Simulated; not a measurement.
**GdSe with antiparallel moments: spectral function in the small cell's zone**

Aim: the bands of GdSe with antiparallel moments unfolded onto the small cell's zone, to see what the magnetic order does to them. Spin–orbit coupling is left out of the bands unless a step names it.

Main program and level: unnamed code; DFT, LDA+U, plane-wave PAW, default files, scalar-relativistic.

**1. Starting point**

It takes space group Fm-3m (No. 225, cubic). Conventional cell: a = 5.771 Å, b = 5.771 Å, c = 5.771 Å, α = 90.00°, β = 90.00°, γ = 90.00°. Nearest to Gd lie 6 Se at 2.89 Å. Nearest to Se lie 6 Gd at 2.89 Å. How the cell was made: magnetic; ordering vector: [0.0, 0.0, 0.5]. Farther neighbours and most contacts between anions are not listed.

**2. Unfolding onto the small cell**

The supercell folds the bands of 2 small cells together. Projecting each state on the small cell's wave vectors undoes that and gives the initial-state part of what angle-resolved photoemission maps, without matrix elements.

Input file input.yaml:

```yaml
crystal:
  lattice:
    - [0.0, 2.8855, 2.8855]
    - [2.8855, 0.0, 2.8855]
    - [5.771, 5.771, 0.0]
  atoms:
    - { symbol: Gd, position: [0.0, 0.0, 0.0], spin: 7.0 }
    - { symbol: Gd, position: [0.0, 0.0, 0.5], spin: -7.0 }
    - { symbol: Se, position: [0.5, 0.5, 0.25] }
    - { symbol: Se, position: [0.5, 0.5, 0.75] }
magnetization:
  spin_polarized: true
kpoints:
  mp_grid: { grid: [6, 6, 6] }
scf:
  occupations: { method: fermi_dirac, width: 0.02 }
  n_extra_bands: 10
hamiltonian:
  xc: lda
  pseudopotentials: { kind: paw }
  hubbard: [{ species: Gd, l: f, u_eff: 6 }]
output:
  forces: true
  stress: true
  dos:
    projected: true
    de: 0.05
    e_range: [-30, 12]
    method: { smearing: { sigma: 0.1, scheme: gaussian } }
  eigenstates:
    kpoints:
      - [0.0, 0.0, 0.0]
      - [0.05, 0.0, 0.1]
      - [0.1, 0.0, 0.2]
      - [0.15, 0.0, 0.3]
      - [0.2, 0.0, 0.4]
      - [0.25, 0.0, 0.5]
      # [... 34 more points ...]
      - [0.5, 0.125, 0.25]
      - [0.5, 0.0625, 0.125]
    e_range: [-12.0, 8.0]
    unfold: { supercell_matrix: [[1, 0, 0], [0, 1, 0], [0, 0, 2]] }
```

Run with:

```
> dft run input.yaml --threads 2 --pin off --max-ram 6144MiB --backend cpu --events-out ev --progress --plain --runs-dir out
```

Numbers of over 12 decimals in the logs are rounded to 6 here.

What it wrote:

```text
Gd: projections on atomic orbitals take those of the free atom [Kr 4d10] 4f7 5s2 5p6 5d1 6s2, of charge +0.00 (hamiltonian.pseudopotentials.projection_atoms); the dataset's partial waves leave at most 2.5e-4 of an orbital's norm unspanned inside its sphere
Se: projections on atomic orbitals take those of the free atom [Ar] 3d10 4s2 4p4, of charge +0.00 (hamiltonian.pseudopotentials.projection_atoms); the dataset's partial waves leave at most 2.3e-6 of an orbital's norm unspanned inside its sphere
scf.n_extra_bands = 10 over 34 filled bands (N_el = 68.0): the run solves 44 bands
Engine: dft, aarch64-unknown-linux-gnu
Pseudopotentials: kind: paw
Pseudopotential: Gd, paw, valence charge 18, recommended cutoff 420 eV (normal), Gd.paw
Pseudopotential: Se, paw, valence charge 16, recommended cutoff 420 eV (normal), Se.paw
Functional definition: SPW92
  exchange = slater_x
  correlation = pw_c
Crystal: 4 atoms, lattice volume = 96.100 Å³
Basis set: ecut = 420 eV, 1901 PW (Γ)
Bands: 44, of which v1, the nominal top of the filled ones, is band 34 counted from 1 (33 counted from 0)
Symmetry: 12 space group operations
Space group: R-3m (ITA 166), of the structure as read, at distance tolerance 4.6e-5 Å
Magnetic group: BNS 166.102 (UNI 1332), of the structure as read, at distance tolerance 4.6e-5 Å
k-points: 32 of 216
Non-local potential: Gd, projectors of the file, l = 0: 3, l = 1: 2, l = 2: 2, l = 3: 3
Non-local potential: Se, projectors of the file, l = 0: 2, l = 1: 2, l = 2: 3, l = 3: 1
PAW form: soft (Blöchl's): semilocal exchange-correlation on the pseudo side does not see the compensation charge
PAW frozen core: Gd, regenerated for the run's functional, and the local potential with it (the file was generated under x = pbe(κ = 0.804, μ = 0.219515), c = pbe(β = 0.066725))
PAW frozen core: Se, regenerated for the run's functional, and the local potential with it (the file was generated under x = pbe(κ = 0.804, μ = 0.219515), c = pbe(β = 0.066725))
PAW one-centre angular grid: Gd, 590 points (default); XC on 64 Gauss nodes
PAW one-centre angular grid: Se, 590 points (default); XC on 64 Gauss nodes
Initial density: superposition of atomic densities (chi_scale 0.1, normalization cell, long waves kept (reshape's long-wave potential 0.00 eV rms))
Starting moments: Σ|m| = 14 μB on 2 of 4 sites
Starting magnetic order: antiferromagnet; a translation exchanges its spin sublattices: spin-degenerate at every k-point
Initial wavefunctions: pseudopotential atomic-orbital guess
Functional: x = slater, c = lda
SCF iter   1: F=—  HF=-29029.593713 eV  |F-HF|=—  |Δ(HF+E_count)|=         —  Δρ=3.94e-2 (↑3.94e-2 ↓3.94e-2)  dr2=8.78e0  dr2_m=2.88e-1  M=0.000 μB ∫|m|=14.188 μB  β_m=0.30  ethr=3.10e-3  ⟨swp⟩=5.5  Hψ=4706  notcnv=0
Mixer restart at iter 1: flushing history
preconditioner: auto → Kerker (q_TF=auto, 2.575 Å⁻¹)  [metal: Δε(μ)=0.041 eV  Ē_g=12.419 eV  σ=0.020 eV  W_gap=0.46  n_scr=28 (ndim 8)  ℏωp=25.1 eV  f_vac=0.000  D(μ)=3.14/eV (n_scr^D=28)]
spin=Collinear: Kerker preconditioning applied to the charge; magnetization (m = ρ↑ − ρ↓) channel mixes plain (no charge-response kernel on spin).
SCF iter   2: F=—  HF=-29027.833126 eV  |F-HF|=—  |Δ(HF+E_count)|=    1.76e0  Δρ=2.70e-2 (↑2.70e-2 ↓2.70e-2)  dr2=3.41e0  dr2_m=1.97e-1  M=0.000 μB ∫|m|=14.269 μB  β_m=0.49  ethr=3.10e-3  ⟨swp⟩=3.0  Hψ=2711  notcnv=0
SCF iter   3: F=—  HF=-29026.993133 eV  |F-HF|=—  |Δ(HF+E_count)|=   8.40e-1  Δρ=1.30e-2 (↑1.30e-2 ↓1.30e-2)  dr2=3.39e-1  dr2_m=7.99e-2  M=0.000 μB ∫|m|=14.439 μB  β_m=0.61  ethr=3.10e-3  ⟨swp⟩=3.9  Hψ=2996  notcnv=0  defer=1
SCF iter   4: F=—  HF=-29027.343125 eV  |F-HF|=—  |Δ(HF+E_count)|=   3.50e-1  Δρ=6.19e-3 (↑6.19e-3 ↓6.19e-3)  dr2=7.62e-2  dr2_m=1.19e-2  M=0.000 μB ∫|m|=14.589 μB  β_m=0.80  ethr=4.98e-4  ⟨swp⟩=4.3  Hψ=3275  notcnv=0  defer=70
SCF iter   5: F=—  HF=-29027.476924 eV  |F-HF|=—  |Δ(HF+E_count)|=   1.34e-1  Δρ=1.29e-3 (↑1.29e-3 ↓1.29e-3)  dr2=7.15e-3  dr2_m=4.37e-4  M=0.000 μB ∫|m|=14.637 μB  β_m=0.68  ethr=1.12e-4  ⟨swp⟩=4.8  Hψ=3244  notcnv=0  defer=89
SCF iter   6: F=—  HF=-29027.458729 eV  |F-HF|=—  |Δ(HF+E_count)|=   1.82e-2  Δρ=4.76e-4 (↑4.76e-4 ↓4.76e-4)  dr2=6.04e-4  dr2_m=1.09e-5  M=0.000 μB ∫|m|=14.644 μB  β_m=0.84  ethr=1.05e-5  ⟨swp⟩=3.2  Hψ=3498  notcnv=0  defer=94
SCF iter   7: F=—  HF=-29027.460084 eV  |F-HF|=—  |Δ(HF+E_count)|=   1.36e-3  Δρ=2.08e-4 (↑2.08e-4 ↓2.08e-4)  dr2=1.25e-4  dr2_m=1.82e-5  M=0.000 μB ∫|m|=14.643 μB  β_m=0.90  ethr=8.89e-7  ⟨swp⟩=3.3  Hψ=2853  notcnv=0  defer=94
SCF iter   8: F=—  HF=-29027.460125 eV  |F-HF|=—  |Δ(HF+E_count)|=   4.02e-5  Δρ=3.89e-5 (↑3.89e-5 ↓3.89e-5)  dr2=4.45e-6  dr2_m=1.82e-7  M=0.000 μB ∫|m|=14.645 μB  β_m=0.95  ethr=1.84e-7  ⟨swp⟩=2.6  Hψ=2876  notcnv=0  defer=94
SCF iter   9: F=—  HF=-29027.460124 eV  |F-HF|=—  |Δ(HF+E_count)|=   4.42e-7  Δρ=8.33e-6 (↑8.33e-6 ↓8.33e-6)  dr2=3.94e-7  dr2_m=4.25e-10  M=0.000 μB ∫|m|=14.645 μB  β_m=0.98  ethr=6.55e-9  ⟨swp⟩=2.4  Hψ=2368  notcnv=0  defer=94
SCF iter  10: F=-29027.460124 eV  HF=-29027.460124 eV  |F-HF|=3.76e-8  |Δ(HF+E_count)|=   2.06e-8  Δρ=2.56e-6 (↑2.56e-6 ↓2.56e-6)  dr2=3.82e-8  dr2_m=1.31e-10  M=0.000 μB ∫|m|=14.645 μB  ethr=1.47e-10  ⟨swp⟩=10.8  Hψ=7922  notcnv=0
SCF 1 converged in 10 iterations: F = -29027.460124 eV  dr2 = 3.82e-8
  greatest PAW one-centre occupation: 1.000 electrons in one spin orbital (limit 2), on the Se atom at site 3 (counted from 0), in its partial waves of l = 2
NSCF: frozen V_eff on 42 k-points
SCF converged after 10 iterations
Magnetization: 0.0000 μB (34.0000 up, 34.0000 down)
Absolute magnetization: 14.6463 μB (∫|ρ↑−ρ↓|, with the PAW one-centre terms)
Spin contamination: 7.1138 ħ² per cell (⟨S²⟩ above its minimum at these occupations)
Per-site moments (μB) at R_I (Å): [(7.091554, 1.190269), (-7.091554, 1.19026875), (-1.173053191154481e-17, 1.19026875), (-1.032627208239874e-17, 1.190269)]
Free energy (F): -29027.460124 eV
Harris-Foulkes:  -29027.460124 eV  (|F-HF|=3.76e-8)
Internal energy: -29027.458519 eV  (E = F + TS)
E sigma→0 (E₀):  -29027.459321 eV
Entropy (-TS):   -0.001605 eV (-0.401 meV/atom)
Fermi energy:    14.204790 eV
--- Per-component energies (eV) ---
  E_band       = -707.415307
  E_kinetic    = 1056.158806
  E_local      = -8321.238974  (includes V_loc(G=0)·N_el)
  E_nonlocal   = -594.848085
  E_hartree    = 3844.863884
  E_xc         = -676.416351
  E_vxc        = -710.534871  (∫ρ·V_xc dr)
  E_hubbard    = 0.248605  (on-site DFT+U / exact-exchange correction)
  E_vhub       = -41.711857  (the Hubbard potential's part of the band-sum identity)
  E_paw        = -16141.817296  (= ΣΔE_a)
  E_vpaw       = 215.023057  (= ΣTr[D̂ρ^β])
  E_aug_tail   = -0.001240  (compensation charges beyond the density's cutoff)
  E_ewald      = -8201.400659
  E_core_change = 6.992791  (= ΣΔE_core)
  E_smearing   = -0.001605  (= −TS)
  E_closure    = -0.000000  (closes the sum)
  Σ components = -29027.460124   (vs F -29027.460124, Δ=0.00e0)
--- Forces (eV/Å), atoms counted from 1 ---
  atom   1  Gd    -0.00000000     0.00000000     0.00000000
  atom   2  Gd     0.00000000     0.00000000    -0.00000000
  atom   3  Se     0.00000000     0.00000000    -0.00000000
  atom   4  Se    -0.00000000    -0.00000000     0.00000000
  max |Σ_I F_I| component: 2.52e-29 eV/Å
--- Stress (GPa, compression-positive) ---
       -3.183993       0.102429      -0.102429
        0.102429      -3.183993      -0.102429
       -0.102429      -0.102429      -3.183993
  P = ⅓ Tr σ = -3.1840 GPa (-31.840 kbar)
--- Band table (eV; the first three rows and the last of 64) ---
  k-point 0 ↑: bands = [... 30 lower, 11.3354, 11.3453, 11.3453, 13.9572, 13.9572, 13.9684, 14.8419, 14.8575, ... 6 higher]
  k-point 1 ↑: bands = [... 30 lower, 10.8616, 11.1102, 11.1102, 14.0329, 14.0819, 14.0819, 15.1725, 15.1725, ... 6 higher]
  k-point 2 ↑: bands = [... 30 lower, 9.9329, 10.6172, 10.6172, 14.0951, 14.3819, 14.3819, 14.9840, 15.7712, ... 6 higher]
  k-point 31 ↓: bands = [... 30 lower, 9.4784, 9.6331, 9.6473, 14.6553, 14.6830, 15.4817, 15.7775, 16.1839, ... 6 higher]
Occupation matrices written to <dir>
```

Run time: 18 s. Hardware: 2 threads of Arm Neoverse V1, shared host; peak memory 0.63 GiB; 34 s of CPU time.

Numbers from this step:

```yaml
free_energy: -29027.4601 eV
energy_at_zero_smearing: -29027.4593 eV
smearing_term_ts: 0.001605 eV
fermi_energy: 14.20 eV
absolute_magnetization: 14.65 μB
site_moments: 7.092, -7.092, -1.17e-17, -1.03e-17 μB
symmetry_operations: 12
pressure: -3.184 GPa
zero_of_energy: Fermi level
share_of_occupied_states_in_no_projected_shell: 0.0023 of the occupied states in the window
dos_at_the_fermi_level: 1.224 states/eV/cell
```

A(k,E), total, spin up over k along the path and E. Zero: Fermi level.

Ten even steps from '0' (0.0 eV⁻¹) to '9' (5.4 eV⁻¹), each cell a mean:
```
554588987665565655565878654669
126620000001444442613311332100
573000000001023234143000013000
750000000000000576830000000100
012000000120000000000000000000
000210001000000000000000000000
000013110000000000000000000001
410000000000000014100000000000
233542210000000253710000000002
010011123210014200141000000022
001000001224421100013322454330
000202223330001000000022003332
000110000002121000002000020000
000000000000000000000211100000
000000000000000000000000000000
000000000000000000000000000000
000000000000000000000000000000
999999888899999999999988888888
000000000000000000000000000000
000000000000000000000000000000
000000000000000000000000000000
000000000000000000000000000000
```
Columns: k along the path (Å⁻¹) from 0 to 4.89 (not evenly spaced); rows upwards: E (eV) from -11.7 to 2.00.

A(k,E), total, spin dn over k along the path and E. Zero: Fermi level.

Values in eV⁻¹, 12 rows by 16 columns, each cell a mean:
```
2.2 2.9 3.0 3.0 2.2 2.1 2.7 2.7 2.7 2.5 2.5 3.1 2.7 2.4 2.1 2.5
3.2 1.3 0.1 0.0 0.0 0.2 0.3 1.3 3.0 2.9 2.2 0.4 0.0 0.6 0.7 0.0
1.2 0.7 0.1 0.0 0.2 0.6 0.0 0.1 0.3 0.8 0.1 0.0 0.0 0.1 0.2 0.2
0.1 0.1 0.8 0.7 0.5 0.0 0.0 0.0 0.1 0.1 0.0 0.0 0.0 0.0 0.0 0.5
1.7 1.4 1.4 1.1 0.3 0.0 0.0 0.2 1.6 2.5 0.7 0.0 0.0 0.0 0.0 0.5
0.3 0.4 0.2 0.3 1.4 1.2 1.3 1.4 0.7 0.1 1.3 1.2 0.8 1.6 1.3 1.2
0.0 0.5 0.9 0.8 1.0 1.2 0.6 0.8 0.0 0.0 0.3 0.5 0.7 0.8 1.0 0.9
0.0 0.0 0.0 0.0 0.0 0.0 0.3 0.1 0.0 0.0 0.0 0.5 0.8 0.2 0.0 0.0
0.1 0.1 0.1 0.1 0.1 0.1 0.1 0.1 0.1 0.1 0.1 0.1 0.1 0.1 0.1 0.1
3.1 3.0 2.9 2.8 2.8 2.8 2.9 3.1 3.1 3.0 3.0 2.8 2.8 2.8 2.8 2.8
0.1 0.1 0.1 0.1 0.1 0.1 0.1 0.1 0.1 0.1 0.1 0.1 0.1 0.1 0.1 0.1
0.0 0.0 0.0 0.0 0.0 0.0 0.0 0.0 0.0 0.0 0.0 0.0 0.0 0.0 0.0 0.0
```
Columns: k along the path (Å⁻¹) from 0 to 4.89 (not evenly spaced); rows upwards: E (eV) from -11.7 to 2.00.

Peaks of A(k,E) at the labelled points: for each region the eleven nearest the zero at most, each over 6 % of that point's highest, and the highest may be left out; weight and spread sum the levels within three half widths or 0.3 eV, so near peaks share levels. Peaks of the spectral function, the first 40 of 41 rows:

| point | weight on | E (eV) | A (1/eV) | weight near the peak | rms spread of levels (eV) |
| --- | --- | --- | --- | --- | --- |
| Γ | total | -9 | 35.21 | 7.044 | 0.027 |
| Γ | total | -2.86 | 36.65 | 5.819 | 0.005 |
| Γ | total | -0.24 | 36.99 | 5.886 | 0.005 |
| Γ | total | 0.64 | 36.56 | 5.962 | 0.007 |
| Γ | total | 1.62 | 4.142 | 0.592 | 0 |
| Γ | total | 2.02 | 19.34 | 3.975 | 0.045 |
| X | total | -8.98 | 39.57 | 7.021 | 0.018 |
| X | total | -4.98 | 12.57 | 2.002 | 0.004 |
| X | total | -3.58 | 24.43 | 3.932 | 0.004 |
| X | total | -2.2 | 12.69 | 1.989 | 0 |
| X | total | 1.6 | 4.686 | 2.519 | 0.107 |
| X | total | 1.84 | 15.05 | 7.511 | 0.136 |
| X | total | 2.02 | 22.68 | 7.932 | 0.104 |
| U | total | -8.98 | 40.89 | 7.007 | 0.015 |
| U | total | -5.16 | 12.94 | 3.867 | 0.142 |
| U | total | -4.88 | 12.58 | 3.996 | 0.147 |
| U | total | -4.26 | 12.58 | 1.983 | 0 |
| U | total | -0.56 | 12.44 | 1.953 | 0 |
| U | total | 2 | 20.37 | 7.004 | 0.088 |
| K | total | -8.98 | 40.03 | 6.994 | 0.016 |
| K | total | -5.16 | 12.53 | 3.943 | 0.146 |
| K | total | -4.88 | 13.02 | 3.943 | 0.146 |
| K | total | -4.34 | 6.195 | 2.043 | 0.08 |
| K | total | -4.2 | 8.171 | 1.999 | 0.067 |
| K | total | -0.68 | 10.27 | 1.634 | 0 |
| K | total | 0.14 | 2.432 | 0.378 | 0 |
| K | total | 1.7 | 4.663 | 4.052 | 0.092 |
| K | total | 1.9 | 14.71 | 7.681 | 0.151 |
| K | total | 1.98 | 12.44 | 7.681 | 0.151 |
| L | total | -8.98 | 39.36 | 6.979 | 0.018 |
| L | total | -6.74 | 12.76 | 1.999 | 0 |
| L | total | -4.88 | 25.22 | 3.998 | 0.003 |
| L | total | 1.6 | 9.298 | 1.481 | 0.056 |
| L | total | 2.02 | 22.3 | 6.068 | 0.069 |
| W | total | -8.98 | 41.2 | 7 | 0.013 |
| W | total | -5.08 | 13.04 | 1.982 | 0 |
| W | total | -4.7 | 22.15 | 4.005 | 0.038 |
| W | total | 0.68 | 17.92 | 3.213 | 0.019 |
| W | total | 1.28 | 4.063 | 0.981 | 0.068 |
| W | total | 1.42 | 3.55 | 0.981 | 0.068 |

The DOS has structure finer than the step of the table below, so its rows give means over 1 eV, whole bins alone (the curve runs from -25.6 to 1.77 eV). Peaks (eV: height): total -23.7: 23.9, -21.5: 19.2, -9.0: 64.0, -4.7: 10.3; Gd 4f -9.0: 63.8; Se 4p -5.7: 3.54, -4.7: 7.29; Gd 5d -4.6: 2.68, -0.2: 1.73, 0.5: 2.59, 1.7: 3.89; Gd 6s -14.4: 0.517, -6.2: 0.449, -5.7: 0.699, 1.3: 0.295.

* holds the states left over by the projection beside any projected weight of its own. Table of DOS by E, zero at the Fermi level; means over each step; 7 of 8 lines; values in states/eV/cell:

| E (eV) | total | Gd 4f | Se 4p | Gd 5d | Gd 6s | Gd 6p* | Se 4s |
| --- | --- | --- | --- | --- | --- | --- | --- |
| -25 | 0 | 0 | 0 | 0 | 0 | 0 | 0 |
| -24 | 5.87 | 1.5e-4 | 0.0716 | 0.0221 | 0.0142 | 0 | 0.0294 |
| -23 | 0.134 | 0 | 0.00120 | 2.4e-4 | 8.9e-5 | 0 | 1.1e-4 |
| -22 | 3.17 | 1.2e-4 | 0.0571 | 0.0195 | 0.0144 | 0 | 0.0389 |
| -21 | 2.83 | 9.1e-5 | 0.0407 | 0.0105 | 0.00544 | 0 | 0.0110 |
| -20 | 0 | 0 | 0 | 0 | 0 | 0 | 0 |
| -19 | 0 | 0 | 0 | 0 | 0 | 0 | 0 |
| -18 | 0 | 0 | 0 | 0 | 0 | 0 | 0 |
| -17 | 0 | 0 | 0 | 0 | 0 | 0 | 0 |
| -16 | 0 | 0 | 0 | 0 | 0 | 0 | 0 |
| -15 | 0.600 | 0.00126 | 0.00116 | 0.0424 | 0.117 | 0.0131 | 0.425 |
| -14 | 3.40 | 0.0158 | 0.00405 | 0.414 | 0.155 | 0.113 | 2.70 |
| -13 | 0 | 0 | 0 | 0 | 0 | 0 | 0 |
| -12 | 0 | 0 | 0 | 0 | 0 | 0 | 0 |
| -11 | 0 | 0 | 0 | 0 | 0 | 0 | 0 |
| -10 | 0 | 0 | 0 | 0 | 0 | 0 | 0 |
| -9 | 14.0 | 13.9 | 0.0290 | 0.00569 | 0.00515 | 0.00339 | 0.00862 |
| -8 | 0 | 0 | 0 | 0 | 0 | 0 | 0 |
| -7 | 0.105 | 1.1e-4 | 0.0607 | 0.0267 | 0.0169 | 3.3e-4 | 3.1e-4 |
| -6 | 2.56 | 0.0110 | 1.64 | 0.506 | 0.348 | 0.0311 | 0.0235 |
| -5 | 4.91 | 0.0176 | 3.51 | 1.14 | 0.105 | 0.103 | 0.0250 |
| -4 | 4.04 | 0.0388 | 3.04 | 0.847 | 0.0179 | 0.0788 | 0.0163 |
| -3 | 0.392 | 0.00855 | 0.333 | 0.0423 | 9.1e-4 | 0.00626 | 8.1e-4 |
| -2 | 0.203 | 8.9e-4 | 0.00904 | 0.189 | 3.4e-4 | 0.00430 | 1.2e-4 |
| -1 | 1.09 | 0.0209 | 0.110 | 0.913 | 0.0115 | 0.0342 | 0.00494 |
| 0 | 1.79 | 0.0720 | 0.155 | 1.43 | 0.0399 | 0.0782 | 0.0130 |
| 1 | 3.32 | 0.375 | 0.181 | 2.30 | 0.173 | 0.207 | 0.0807 |

Simulated valence spectra by photon energy, shown to 13 eV, since a deeper line would dwarf them at some energies; the 100 % can be that line's tail at the edge; this run's widths, added to any smearing of the DOS itself: Gaussian 0.45 eV, Lorentzian 0.05 eV plus 0.03 an eV of depth. Table of intensity by binding energy, zero at the Fermi level; values in % of the maximum within 13 eV:

| binding energy (eV) | 21.2 eV | 150 eV | 1486.7 eV | 5414.7 eV | 5950 eV |
| --- | --- | --- | --- | --- | --- |
| -1.0 | 0.336 | 0.0501 | 0.0915 | 0.354 | 0.404 |
| -0.5 | 0.865 | 0.0625 | 0.147 | 0.588 | 0.665 |
| 0.0 | 14.3 | 0.253 | 1.39 | 6.08 | 6.78 |
| 0.5 | 27.4 | 0.389 | 2.56 | 11.2 | 12.5 |
| 1.0 | 21.3 | 0.263 | 1.95 | 8.70 | 9.69 |
| 1.5 | 9.80 | 0.153 | 0.940 | 4.16 | 4.64 |
| 2.0 | 5.91 | 0.128 | 0.614 | 2.66 | 2.97 |
| 2.5 | 2.40 | 0.141 | 0.382 | 1.56 | 1.76 |
| 3.0 | 6.19 | 0.260 | 0.913 | 4.07 | 4.59 |
| 3.5 | 23.7 | 0.624 | 3.07 | 14.5 | 16.3 |
| 4.0 | 50.9 | 1.01 | 6.11 | 29.7 | 33.4 |
| 4.5 | 96.5 | 1.55 | 11.1 | 54.6 | 61.4 |
| 5.0 | 56.4 | 1.04 | 6.67 | 33.0 | 37.2 |
| 5.5 | 34.1 | 0.889 | 4.46 | 22.3 | 25.3 |
| 6.0 | 28.5 | 0.923 | 3.89 | 18.8 | 21.4 |
| 6.5 | 12.3 | 0.900 | 2.17 | 8.66 | 9.77 |
| 7.0 | 2.97 | 1.20 | 1.52 | 3.29 | 3.60 |
| 7.5 | 1.26 | 2.13 | 2.27 | 3.18 | 3.35 |
| 8.0 | 1.12 | 5.17 | 5.27 | 5.99 | 6.13 |
| 8.5 | 3.01 | 27.8 | 27.8 | 28.3 | 28.4 |
| 9.0 | 9.47 | 98.4 | 98.4 | 98.4 | 98.4 |
| 9.5 | 2.61 | 25.3 | 25.3 | 25.9 | 26.0 |
| 10.0 | 0.663 | 4.93 | 5.01 | 5.79 | 5.96 |
| 10.5 | 0.359 | 2.06 | 2.15 | 3.06 | 3.27 |
| 11.0 | 0.246 | 1.14 | 1.25 | 2.34 | 2.58 |
| 11.5 | - | 0.736 | 0.864 | 2.22 | 2.52 |
| 12.0 | - | 0.522 | 0.690 | 2.48 | 2.89 |
| 12.5 | - | 0.403 | 0.649 | 3.30 | 3.90 |

Maxima picked by a test of local sharpness, so broad peaks and shoulders can be missing; peaks within 0.45 eV of a curve's cut are left out. Valence peaks, by row:

| photon energy (eV) | binding energy (eV) | height (% of the maximum within 13 eV) | main shell | its share (%) |
| --- | --- | --- | --- | --- |
| 21.2 | 9 | 9.615 | Gd 4f | 90.84 |
| 21.2 | 5.65 | 35.39 | Se 4p | 66.05 |
| 21.2 | 4.6 | 100 | Se 4p | 60.59 |
| 21.2 | 0.55 | 27.52 | Gd 5d | 92.86 |
| 150 | 9 | 100 | Gd 4f | 99.98 |
| 1487 | 23.7 | 17.92 | Gd 5p | 98.92 |
| 1487 | 21.5 | 18.75 | Gd 5p | 98.48 |
| 1487 | 14.25 | 7.278 | Se 4s | 84.63 |
| 1487 | 9 | 100 | Gd 4f | 99.82 |
| 1487 | 4.6 | 11.41 | Se 4p | 68.24 |
| 5415 | 23.7 | 204.7 | Gd 5p | 99.39 |
| 5415 | 21.5 | 213.7 | Gd 5p | 99.1 |
| 5415 | 14.25 | 72.69 | Se 4s | 92.24 |
| 5415 | 9 | 100 | Gd 4f | 98.58 |
| 5415 | 5.65 | 23.22 | Se 4p | 66.78 |
| 5415 | 4.6 | 56.39 | Se 4p | 71.28 |
| 5415 | 0.55 | 11.27 | Gd 5d | 81.61 |
| 5950 | 23.7 | 246.1 | Gd 5p | 99.4 |
| 5950 | 21.5 | 257 | Gd 5p | 99.12 |
| 5950 | 14.25 | 87.58 | Se 4s | 92.61 |
| 5950 | 9 | 100 | Gd 4f | 98.33 |
| 5950 | 5.65 | 26.37 | Se 4p | 66.43 |
| 5950 | 4.6 | 63.49 | Se 4p | 71.52 |
| 5950 | 0.55 | 12.55 | Gd 5d | 81.29 |

[end of part 1 of 2]

[Logs are printed without paths, hosts, clocks, repeated set-up lines and the standing remarks that a program may print on its own settings, such as how far it seeks lower states.]

[Hosts, paths, dates, database ids (printed as entryN), source tags and the programs' standing remarks are cut or masked in the printed files.]

[Maps of the electrostatic potential energy from the program leave out the sawtooth potential of an applied field or a dipole correction, so their vacuum need not be flat; work functions include it.]
